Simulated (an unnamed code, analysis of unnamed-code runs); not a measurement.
# Preparing SrClF (P4/nmm) as a host crystal

Aim: the runs on the perfect crystal SrClF (P4/nmm) that a defect calculation needs first.

Method: plane-wave PAW DFT, LDA; relaxation of the host's cell and atoms, in the first sound run; inputs show where later runs differ, in the unnamed code.

Most raw output is cut from this account.

### 1. Starting point

Symmetry: P4/nmm, No. 129, tetragonal system. The conventional cell has a = 4.130 Å, b = 4.130 Å, c = 6.977 Å, α = 90.00°, β = 90.00°, γ = 90.00°. Sr has 4 F at 2.49 Å and 6 Cl at 3.10 to 3.88 Å nearest. Cl has 6 Sr at 3.10 to 3.88 Å nearest. Nearest to F lie 4 Sr at 2.49 Å. Farther neighbours and most contacts between anions are not listed.

### 2. Host cell relaxation

Lattice and positions are set free, within the symmetry that the program keeps.

The input, cell/input.yaml:

```yaml
crystal:
  lattice:
    - [4.1296268, 0.0, 0.0]
    - [0.0, 4.1296268, 0.0]
    - [0.0, 0.0, 6.9766112]
  atoms:
    - { symbol: Sr, position: [0.0, 0.5, 0.79949823] }
    - { symbol: Sr, position: [0.5, 0.0, 0.20050177] }
    - { symbol: Cl, position: [0.5, 0.0, 0.64490334] }
    - { symbol: Cl, position: [0.0, 0.5, 0.35509666] }
    - { symbol: F, position: [0.5, 0.5, 0.0] }
    - { symbol: F, position: [0.0, 0.0, 0.0] }
basis:
  ecutwfc: 420
  xc_grid: 2
hamiltonian:
  xc: lda
kpoints:
  mp_grid: { grid: [7, 7, 4] }
scf:
  occupations: { method: fixed }
  max_iter: 100
relax:
  f_tol: 0.005
  max_steps: 60
  cell: {}
output:
  forces: true
  stress: true
checkpoint:
  write: "../cell.run"
  compress: false
  write_wavefunctions: false
  write_every: 100000
```

The run is started by

```bash
dft run input.yaml --threads 12 --pin off --max-ram 56524MiB --backend cuda --events-out ev --progress --plain --runs-dir out
```

It took 2.9 s on 1 × NVIDIA GB200 with 12 threads of Arm Neoverse V2, shared host; peak memory 1.1 GiB.

Step by step:

| step | energy less that of the first step (eV) | largest force component (eV/Å) | pressure (GPa) | volume (Å³) |
| --- | --- | --- | --- | --- |
| 1 | 0.0000 | 0.2135 | -4.51 | 118.98 |
| 2 | -0.1337 | 0.1457 | 2.13 | 107.06 |
| 3 | -0.1469 | 0.0151 | -0.26 | 110.51 |
| 4 | -0.1479 | 0.0008 | -0.01 | 110.12 |
| 5 | -0.1375 | 0.0020 | -0.21 | 110.12 |
| 6 | -0.1384 | 0.0015 | 0.00 | 109.76 |
| 7* | -0.1377 | 0.0016 | 0.00 | 109.76 |

Relaxation steps marked * repeat the geometry before them on a plane-wave basis chosen anew for their cell, so energy and pressure can jump there. The log counts 2 steps on a newly chosen plane-wave basis, not all of them marked here; energy and pressure can jump at such steps.

| conventional cell, symmetrised | before | after | change |
| --- | --- | --- | --- |
| a (Å) | 4.130 | 4.018 | -2.7 % |
| b (Å) | 4.130 | 4.018 | -2.7 % |
| c (Å) | 6.977 | 6.798 | -2.6 % |
| volume (Å³/atom) | 19.83 | 18.29 | -7.7 % |

The relaxed structure:

```xyz
6
Lattice="4.0181 0.0000 0.0000 0.0000 4.0181 0.0000 0.0000 0.0000 6.7982" Properties=species:S:1:pos:R:3 pbc="T T T"
Sr    0.0000    2.0091    5.4254
Sr    2.0091    0.0000    1.3728
Cl    2.0091    0.0000    4.3773
Cl    0.0000    2.0091    2.4209
F     2.0091    2.0091    0.0000
F     0.0000    0.0000    0.0000
```

Numbers from this step:

| Quantity | Value |
| --- | --- |
| pressure | -0.002697 GPa |

The relaxation ends with a largest force component of 0.0016 eV/Å and a pressure of 0.00 GPa.

### 3. Dielectric tensors of the host

The response to a uniform electric field gives the electronic dielectric tensor.

This step: plane-wave PAW DFPT, PBEsol; dielectric tensors, Born charges and zone-centre modes of the host (unnamed code).

The input, eps/input.yaml:

```yaml
crystal:
  lattice:
    - [4.0181231919, 0.0, 0.0]
    - [0.0, 4.0181231919, 0.0]
    - [0.0, 0.0, 6.7981951332]
  atoms:
    - { symbol: Sr, position: [0.0, 0.5, 0.7980605085] }
    - { symbol: Sr, position: [0.5, 0.0, 0.2019394915] }
    - { symbol: Cl, position: [0.5, 0.0, 0.6438948398] }
    - { symbol: Cl, position: [0.0, 0.5, 0.3561051602] }
    - { symbol: F, position: [0.5, 0.5, 0.0] }
    - { symbol: F, position: [0.0, 0.0, 0.0] }
basis:
  ecutwfc: 420
hamiltonian:
  xc: pbesol
kpoints:
  mp_grid: { grid: [6, 6, 4] }
scf:
  occupations: { method: fixed }
  max_iter: 100
phonons:
  method: dfpt
  dielectric: true
  rigid_motions: translations
```

It took 4.8 s on 1 × NVIDIA GB200 with 12 threads; peak memory 2 GiB; 19 s of CPU time.

Electronic dielectric tensor:

```
3.08 0.00 0.00
0.00 3.08 0.00
0.00 0.00 3.02
```

Static dielectric tensor:

```
7.75 0.00 0.00
0.00 7.75 0.00
0.00 0.00 7.61
```

The principal values of the electronic dielectric tensor are 3.02, 3.08 and 3.08. The principal values of the static dielectric tensor are 7.61, 7.75 and 7.75.

### 4. Primitive cell on a dense mesh

A dense mesh gives the host's converged energy, against which the supercell's sampling is tested.

This step: plane-wave PAW DFT, LDA; single point of the host's primitive cell on a dense mesh (unnamed code).

dense/input.yaml, as its differences from eps/input.yaml of step 3:

```diff
@@ -14,12 +14,9 @@
   ecutwfc: 420
+  xc_grid: 2
 hamiltonian:
-  xc: pbesol
+  xc: lda
 kpoints:
-  mp_grid: { grid: [6, 6, 4] }
+  mp_grid: { grid: [7, 7, 4] }
 scf:
-  occupations: { method: fixed }
-  max_iter: 100
-phonons:
-  method: dfpt
-  dielectric: true
-  rigid_motions: translations
+  occupations: { method: fermi_dirac, width: 0.01 }
+  max_iter: 80
```

Elapsed: 1.6 s, on 1 × NVIDIA GB200 with 12 threads; peak memory 1 GiB.

### 5. Self-consistent run

This step: plane-wave PAW DFT, LDA; single point of the defect-free supercell, a test of its k-points (unnamed code).

System of this step: SrClF (P4/nmm). The cell holds 192 atoms: 64 Sr, 64 Cl and 64 F. Its edges and angles: a = 17.721 Å, b = 17.721 Å, c = 17.721 Å, α = 126.1°, β = 126.1°, γ = 79.8°.

The input, pristine.sampling/input.yaml:

```yaml
crystal:
  lattice:
    - [-8.0362463837, 8.0362463837, 13.5963902664]
    - [8.0362463837, -8.0362463837, 13.5963902664]
    - [8.0362463837, 8.0362463837, -13.5963902664]
  atoms:
    - { symbol: Sr, position: [0.0745151271, 0.1995151271, 0.375] }
    - { symbol: Sr, position: [0.0745151271, 0.4495151271, 0.125] }
    - { symbol: Sr, position: [0.3245151271, 0.1995151271, 0.125] }
    - { symbol: Sr, position: [0.3245151271, 0.4495151271, 0.375] }
    - { symbol: Sr, position: [0.0504848729, 0.1754848729, 0.125] }
    - { symbol: Sr, position: [0.0504848729, 0.4254848729, 0.375] }
    - { symbol: Sr, position: [0.3004848729, 0.1754848729, 0.375] }
    - { symbol: Sr, position: [0.3004848729, 0.4254848729, 0.125] }
    - { symbol: Cl, position: [0.1609737099, 0.03597371, 0.375] }
    - { symbol: Cl, position: [0.1609737099, 0.28597371, 0.125] }
    - { symbol: Cl, position: [0.41097371, 0.03597371, 0.125] }
    - { symbol: Cl, position: [0.41097371, 0.28597371, 0.375] }
    - { symbol: Cl, position: [0.2140262901, 0.08902629, 0.125] }
    - { symbol: Cl, position: [0.2140262901, 0.33902629, 0.375] }
    - { symbol: Cl, position: [0.46402629, 0.08902629, 0.375] }
    - { symbol: Cl, position: [0.46402629, 0.33902629, 0.125] }
    - { symbol: F, position: [0.125, 0.125, 0.25] }
    - { symbol: F, position: [0.125, 0.375, 0.0] }
    - { symbol: F, position: [0.375, 0.125, 0.0] }
    - { symbol: F, position: [0.375, 0.375, 0.25] }
    - { symbol: F, position: [0.0, 0.0, 0.0] }
    - { symbol: F, position: [0.0, 0.25, 0.25] }
    - { symbol: F, position: [0.25, 0.0, 0.25] }
    - { symbol: F, position: [0.25, 0.25, 0.0] }
    - { symbol: Sr, position: [0.0745151271, 0.1995151271, 0.875] }
    - { symbol: Sr, position: [0.0745151271, 0.4495151271, 0.625] }
    - { symbol: Sr, position: [0.3245151271, 0.1995151271, 0.625] }
    - { symbol: Sr, position: [0.3245151271, 0.4495151271, 0.875] }
    - { symbol: Sr, position: [0.0504848729, 0.1754848729, 0.625] }
    - { symbol: Sr, position: [0.0504848729, 0.4254848729, 0.875] }
[... 156 atom lines left out ...]
    - { symbol: F, position: [0.875, 0.625, 0.5] }
    - { symbol: F, position: [0.875, 0.875, 0.75] }
    - { symbol: F, position: [0.5, 0.5, 0.5] }
    - { symbol: F, position: [0.5, 0.75, 0.75] }
    - { symbol: F, position: [0.75, 0.5, 0.75] }
    - { symbol: F, position: [0.75, 0.75, 0.5] }
basis:
  ecutwfc: 420
  xc_grid: 2
hamiltonian:
  xc: lda
kpoints:
  mp_grid: { grid: [1, 1, 1] }
scf:
  occupations: { method: fermi_dirac, width: 0.01 }
  max_iter: 80
```

It took 2.9 s on 1 × NVIDIA GB200 with 12 threads; peak memory 1.6 GiB; 4.8 s of CPU time.

This step gave:

| Quantity | Value |
| --- | --- |
| energy over dense mesh | 6.77e-5 eV/atom |

### 6. Defect free supercell relaxed from its symmetric sites

This cell, the one that will hold the defects, is built from the relaxed host. Its coarser k-points can move the atoms a little, so it is relaxed from the symmetric sites, as the reference for the test of stability.

This step: plane-wave PAW DFT, LDA; relaxation of the defect-free supercell from its symmetric sites (unnamed code).

pristine.symmetric/input.yaml, as its differences from pristine.sampling/input.yaml of step 5:

```diff
@@ -53 +53,12 @@
   max_iter: 80
+output:
+  forces: true
+relax:
+  f_tol: 0.01
+  max_steps: 60
+  escape_saddle: false
+checkpoint:
+  write: "../pristine.symmetric.run"
+  compress: false
+  write_wavefunctions: false
+  write_every: 100000
```

Elapsed: 3.7 s, on 1 × NVIDIA GB200 with 12 threads; peak memory 1.7 GiB; 7.7 s of CPU time.

No atom moved by 0.005 Å in the relaxation.

### 7. Defect free supercell relaxed from displaced atoms

This step: plane-wave PAW DFT, LDA; relaxation of the defect-free supercell from random displacements, a test of the host's stability (unnamed code).

pristine.rattled/input.yaml, as its differences from pristine.symmetric/input.yaml of step 6:

```diff
@@ -57,6 +57,6 @@
   f_tol: 0.01
-  max_steps: 60
-  escape_saddle: false
+  max_steps: 120
+  random_displacement: { amplitude: 0.08, seed: 57 }
 checkpoint:
-  write: "../pristine.symmetric.run"
+  write: "../pristine.rattled.run"
   compress: false
```

The job ended after 7.6 s (1 × NVIDIA GB200 with 12 threads; peak memory 1.7 GiB).

Relaxation path:

| step | energy less that of the first step (eV) | largest force component (eV/Å) |
| --- | --- | --- |
| 1 | 0.0000 | 0.8345 |
| 2 | -1.7054 | 0.9080 |
| 3 | -3.1523 | 0.0249 |
| 4 | -3.1523 | 0.0242 |
| 5 | -3.1548 | 0.0015 |

The relaxation ends 16 meV an atom lower than the displaced start, with a largest force component of 0.0015 eV/Å.

### 8. Results

```yaml
primitive_cell_vectors_lengths: 4.018, 4.018, 6.798 Å
electronic_dielectric_constant: principal values (3.02, 3.08, 3.08)
static_dielectric_constant: principal values (7.61, 7.75, 7.75)
gap_on_the_k_mesh_of_the_response_run_pbesol: 5.66 eV
supercell_relaxed_in_its_symmetry_less_the_displaced_and_relaxed_one: 0.000 eV
energy_an_atom_at_the_zone_centre_alone_less_that_on_the_dense_mesh: 0.000 eV
```

**Reading.** Step 7: The energy fell by 3.155 eV from the randomly displaced start; the atoms end within 0.005 Å of the sites as typed, once the mean shift is taken out. The displaced cell ends within 0.01 eV of the symmetric one relaxed in its symmetry, so no lower structure shows in this supercell. The k-mesh can miss the band edges, so this gap is an upper bound at this level. All at zero temperature.

[Logs are printed without paths, hosts, clocks, repeated set-up lines and the standing remarks that a program may print on its own settings, such as how far it seeks lower states.]

[Hosts, paths, dates, database ids (printed as entryN), source tags and the programs' standing remarks are cut or masked in the printed files.]

[Runs of the host that timed out are not shown.]

[For some hosts the program warned that the k-mesh of the response run may be too coarse for force constants and the static dielectric constant; such warnings are not always shown.]
